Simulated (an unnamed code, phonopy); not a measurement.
## NaF (Villiaumite): free energy at 0 K against volume, fitted and tested on a withheld row

System: NaF (Villiaumite), 1 Na and 1 F in the cell, space group Fm-3m. From the study “Quasi-harmonic thermodynamics of NaF (Villiaumite, Fm-3m)”.

Method: DFT PBEsol, scalar-relativistic, plane waves, PAW (unnamed code).

Results; the value marked ? is withheld:

```
volume (Å³/atom)  free energy at 0 K (meV/atom)
          12.402                           3.95
          12.589                           3.41
          12.759                              ?
          13.126                           6.14
          13.504                          11.29
          13.893                          18.86
          14.293                          28.68
```

**Question.** Choose a law, fit it, and give the withheld free energy at 0 K (volume = 12.759 Å³/atom).

**Law.** Energy against volume follows the Birch–Murnaghan form, which is a polynomial in the Eulerian strain: third order, a cubic in t = (V/13.126)^(−2/3) − 1. In symbols, E = c0 + c1 t + c2 t² + c3 t³, with free energy at 0 K in meV/atom.

**Fit.** Least squares on 6 rows gives c0 = 6.1408, c1 = -204.196, c2 = 3770.75 and c3 = 1331.3.

```
volume (Å³/atom)          t  computed     fit  computed − fit
          12.402   0.038549      3.95   3.949           0.001
          12.589   0.028239      3.41   3.411          -0.001
          13.126          0      6.14   6.141          -0.001
          13.504  -0.018749     11.29  11.286           0.004
          13.893  -0.037152     18.86  18.864          -0.004
          14.293  -0.055201     28.68  28.679           0.001
```

The slope vanishes at t = 0.0267, so the minimum lies at V = 13.126 × (1 + t)^(−3/2) = 12.62 Å³/atom. There B = V d²E/dV² = (4/9)(1 + t)² (d²E/dt²) / V = 46.1 GPa.

**Prediction.** At volume = 12.759 Å³/atom, t = 0.019085, so the law predicts 3.626 meV/atom. The computed value is 3.63 meV/atom, within one unit of its last digit of the prediction. The row lies between fitted rows, so this is an interpolation. The miss is of the size of the rounding of the printed values.

Wall times in the study that this comes from, which may hold more runs than are used here (unnamed code, PBEsol, NaF, 2 atoms), all on 4 threads of AMD EPYC 9R14 (Zen 4), shared host:

| run | k-mesh | cutoff | q-mesh | runs | wall time |
| --- | --- | --- | --- | --- | --- |
| SCF | 6×6×6 | 420 eV | – | 1 | 1.2 s |
| cell relaxation | 8×8×8 | 420 eV | – | 2 | 0.75 to 1.8 s each |
| DFPT phonons and thermal expansion | 8×8×8 | 487.2 eV | 4×4×4 | 1 | 3.1 min |

[Logs are printed without paths, hosts, clocks, repeated set-up lines and the standing remarks that a program may print on its own settings, such as how far it seeks lower states.]

[Hosts, paths, dates, database ids (printed as entryN), source tags and the programs' standing remarks are cut or masked in the printed files.]

[A step with changed settings may run another functional than the one named; its input shows which.]
